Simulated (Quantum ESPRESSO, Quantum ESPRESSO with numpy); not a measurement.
# TlBr: polar coupling, polarons and model mobilities, part 2 of 2

Estimate the carrier mobilities of TlBr from masses, dielectric constants, phonons and deformation potentials. The cell was relaxed beforehand at this level; its volume lies 11.5 % under that of the starting entry.

Quantum ESPRESSO 7.5; DFT LDA, scalar-relativistic, plane waves, PseudoDojo norm-conserving pseudopotentials.

So far, mean eps_0 (ions relaxed, fixed cell): step 6 (modes, infrared intensities and the static constant) 17.0.

## Step 7: Zone-centre modes with the field of longitudinal waves

dynmat.in

```
&input
   fildyn = 'g.dyn'
   asr = 'simple'
   fileig = 'dynmat.eig'
   q(1) = 1.0
   q(2) = 0.0
   q(3) = 0.0
/
```

Launch:

```bash
dynmat.x -in dynmat.in > dynmat.out
```

The log of the run:

```text
[banner, memory and clock lines left out]
Program DYNMAT v.7.5

     Reading Dynamical Matrix from file g.dyn
     ...Force constants read
     ...epsilon and Z* read

     Polarizability (A^3 units)
     multiply by 0.366516 for Clausius-Mossotti correction
        27.263364    0.000000   -0.000000
        -0.000000   27.263364    0.000000
        -0.000000   -0.000000   27.263364

     IR activities are in (D/A)^2/amu units

# mode   [cm-1]    [THz]      IR
    1     -0.00   -0.0000    0.0000
    2     -0.00   -0.0000    0.0000
    3      0.00    0.0000    0.0000
    4     67.76    2.0313    1.5339
    5     67.76    2.0313    1.5339
    6    112.23    3.3646    1.5339
```

The job ended after 0.47 s (1 thread of Arm Neoverse V2, shared host; peak memory 0.26 GiB).

This step gave:

| Property | Result |
| --- | --- |
| frequencies | 0, 0, 0, 67.76, 67.76, 112.2 cm⁻¹ |

## Step 8: Polaron and mobility models

The masses and dielectric data now enter closed formulas: Feynman's polaron for polar coupling, and, with the potentials and the stiffness, relaxation times for acoustic, polar and impurity scattering.

This step: DFT LDA, scalar-relativistic, plane waves, PseudoDojo norm-conserving pseudopotentials (Quantum ESPRESSO with numpy post-processing).

Numbers from this step:

| Property | Result |
| --- | --- |
| electron hydrogenic level | 12.2 meV, effective-mass donor or acceptor, conductivity mass and static constant |
| electron bohr radius | 34.7 Å |
| hole hydrogenic level | 13.9 meV, effective-mass donor or acceptor, conductivity mass and static constant |
| hole bohr radius | 30.4 Å |
| Fröhlich estimate of the gap shift | -47.1 meV, zero-point, weak-coupling estimate |
| Wannier exciton binding | 49.1, 6.52 meV, with eps_inf and with eps_static |

Parabolic valleys; elastic rates added, polar scattering with in-scattering (Rode's ladder). Electrons at 300 K, model:

| n = N_ionised (cm^-3) | mobility (cm²/Vs) | \|S\| (uV/K) | conductivity (S/cm) | power factor (uW/cm K²) |
| --- | --- | --- | --- | --- |
| 1.00e15 | 108 | 1058 | 0.0173 | 0.0194 |
| 1.00e16 | 108 | 860 | 0.173 | 0.128 |
| 1.00e17 | 107 | 662 | 1.71 | 0.752 |
| 1.00e18 | 103 | 468 | 16.6 | 3.62 |
| 1.00e19 | 101 | 275 | 162 | 12.2 |
| 1.00e20 | 118 | 105 | 1890 | 20.8 |

Isotropic Froehlich model, one effective LO mode; binding, v, w, mass and radius near 0 K, while the mobility takes v and w at 300 K. Polarons, by row:

| carrier | Froehlich alpha | alpha hw (meV) | Feynman binding energy (meV) | v | w | model mass v²/w² (band masses) | radius (Å) | Hellwarth mobility at 300 K (cm²/Vs) |
| --- | --- | --- | --- | --- | --- | --- | --- | --- |
| electron | 1.64 | 22.8 | 23.4 | 3.14 | 2.72 | 1.33 | 63.6 | 83.1 |
| hole | 1.75 | 24.3 | 25 | 3.16 | 2.71 | 1.36 | 57.6 | 67.4 |

300 K, model. Table of mobility, electron, mobility by carriers:

| carriers (cm^-3) | mobility, electron, mobility (cm²/Vs) |
| --- | --- |
| 1.0e15 | 108 |
| 1.0e16 | 108 |
| 1.0e17 | 107 |
| 1.0e18 | 103 |
| 1.0e19 | 101 |
| 1.0e20 | 118 |

Models at n = N_ionised = 1e16 cm^-3; no intervalley or optical deformation scattering. Electron mobility against temperature; values in cm²/Vs:

| temperature (K) | Hellwarth polaron | acoustic | polar optical | impurity | total |
| --- | --- | --- | --- | --- | --- |
| 100 | 192 | 53900 | 369 | 34200 | 350 |
| 150 | 130 | 29400 | 197 | 54700 | 192 |
| 200 | 105 | 19100 | 147 | 77000 | 144 |
| 300 | 83.1 | 10400 | 110 | 1.3e5 | 108 |
| 400 | 71.7 | 6750 | 93.3 | 1.8e5 | 91.4 |
| 500 | 64.4 | 4830 | 83 | 2.4e5 | 81 |
| 700 | 55 | 2910 | 70.1 | 3.7e5 | 67.8 |

Models at n = N_ionised = 1e16 cm^-3; no intervalley or optical deformation scattering. Table of hole mobility, Hellwarth polaron by temperature:

| temperature (K) | hole mobility, Hellwarth polaron (cm²/Vs) |
| --- | --- |
| 100 | 154 |
| 150 | 105 |
| 200 | 85.2 |
| 300 | 67.4 |
| 400 | 58.3 |
| 500 | 52.4 |
| 700 | 44.9 |

Formulas: α = (e²/4πε₀ħ)(1/ε∞ − 1/ε₀)√(m/2ħω) with the density-of-states mass of one valley; Feynman's variational v and w at temperature (Ōsaka), with Hellwarth's mobility on the conductivity mass; acoustic rate ∝ D² kT g(E)/C; Brooks–Herring impurities; elastic rates added at each energy, and the polar term solved with its in-scattering on Rode's ladder of energies E ± ħω; hydrogenic level 13.6 eV · m/ε₀² on the conductivity mass. The relaxation-time rows were computed again from the same inputs, since a first pass had left out the in-scattering and read low.

The models took:

| Property | Result |
| --- | --- |
| masses from | DFT LDA, scalar-relativistic, plane waves, PseudoDojo norm-conserving pseudopotentials  |
| coupling from | DFT LDA, scalar-relativistic, plane waves, PseudoDojo norm-conserving pseudopotentials  |
| ε∞ | 6.185  |
| ε static | 16.97  |
| LO energy | 13.91 meV, effective (Hellwarth-Biaggio B) |
| longitudinal modulus | 43.5 GPa |
| potential reference | electrostatic potential at the nuclei  |
| electron DOS mass | 0.26 m_e, one valley and band |
| electron conductivity mass | 0.259 m_e |
| electron valleys or bands | 4  |
| electron deformation potential | 2.73 eV (0.5 at least) |
| hole DOS mass | 0.295 m_e, one valley and band |
| hole conductivity mass | 0.295 m_e |
| hole valleys or bands | 4  |

## Step 9: Summary of results

| Quantity | Value |
| --- | --- |
| electron polaron | α = 1.64, binding 23.4 meV, Hellwarth mobility (polar modes) 83.1 cm²/Vs at 300 K |
| hole polaron | α = 1.75, binding 25 meV, Hellwarth mobility (polar modes) 67.4 cm²/Vs at 300 K |
| electron mobility, model, 300 K, 1e17 cm⁻³ | 107 cm²/Vs |
| electron hydrogenic level | 12.2 meV, effective-mass donor or acceptor, conductivity mass and static constant |
| electron bohr radius | 34.7 Å |
| hole hydrogenic level | 13.9 meV, effective-mass donor or acceptor, conductivity mass and static constant |
| hole bohr radius | 30.4 Å |
| Fröhlich estimate of the gap shift | -47.1 meV, zero-point, weak-coupling estimate |
| Wannier exciton binding | 49.1, 6.52 meV, with eps_inf and with eps_static |

**Reading.** The relaxation-time mobilities include in-scattering, computed again from the inputs after a first pass without it. Both carriers couple with intermediate strength, and form large polarons of raised mass. No relaxation-time mobility is given for the hole: the model takes no shear part into its acoustic potential for this edge. The continuum model cannot tell whether a carrier traps itself on a few atoms, as holes do in many halides and oxides. Two models stand side by side: the polaron model dresses the carrier and counts polar modes alone, while the relaxation-time model keeps the bare mass and adds acoustic and impurity scattering, so their mobilities need not agree. Hellwarth's formula also reads low where kT is well under the phonon energy, by about 3kT/2ħω. For electrons at 300 K and 1e16 cm⁻³ the polar optical scattering limits the model's mobility. These are closed-form models on parabolic, isotropic bands, good for trends. They leave out intervalley, optical deformation and piezoelectric scattering, so where polar coupling is weak the mobilities can be several times too high, for holes up to ten times. Semilocal functionals usually give gaps that are too small, and light masses that are too light along with them. Spin–orbit coupling is left out, which can shift and split bands of the heavier elements.

[Launcher and loader lines and one remark on files are left out of these logs.]

[Logs are printed without paths, hosts, clocks, repeated set-up lines and the standing remarks that a program may print on its own settings, such as how far it seeks lower states.]

[Hosts, paths, dates, database ids (printed as entryN), source tags and the programs' standing remarks are cut or masked in the printed files.]
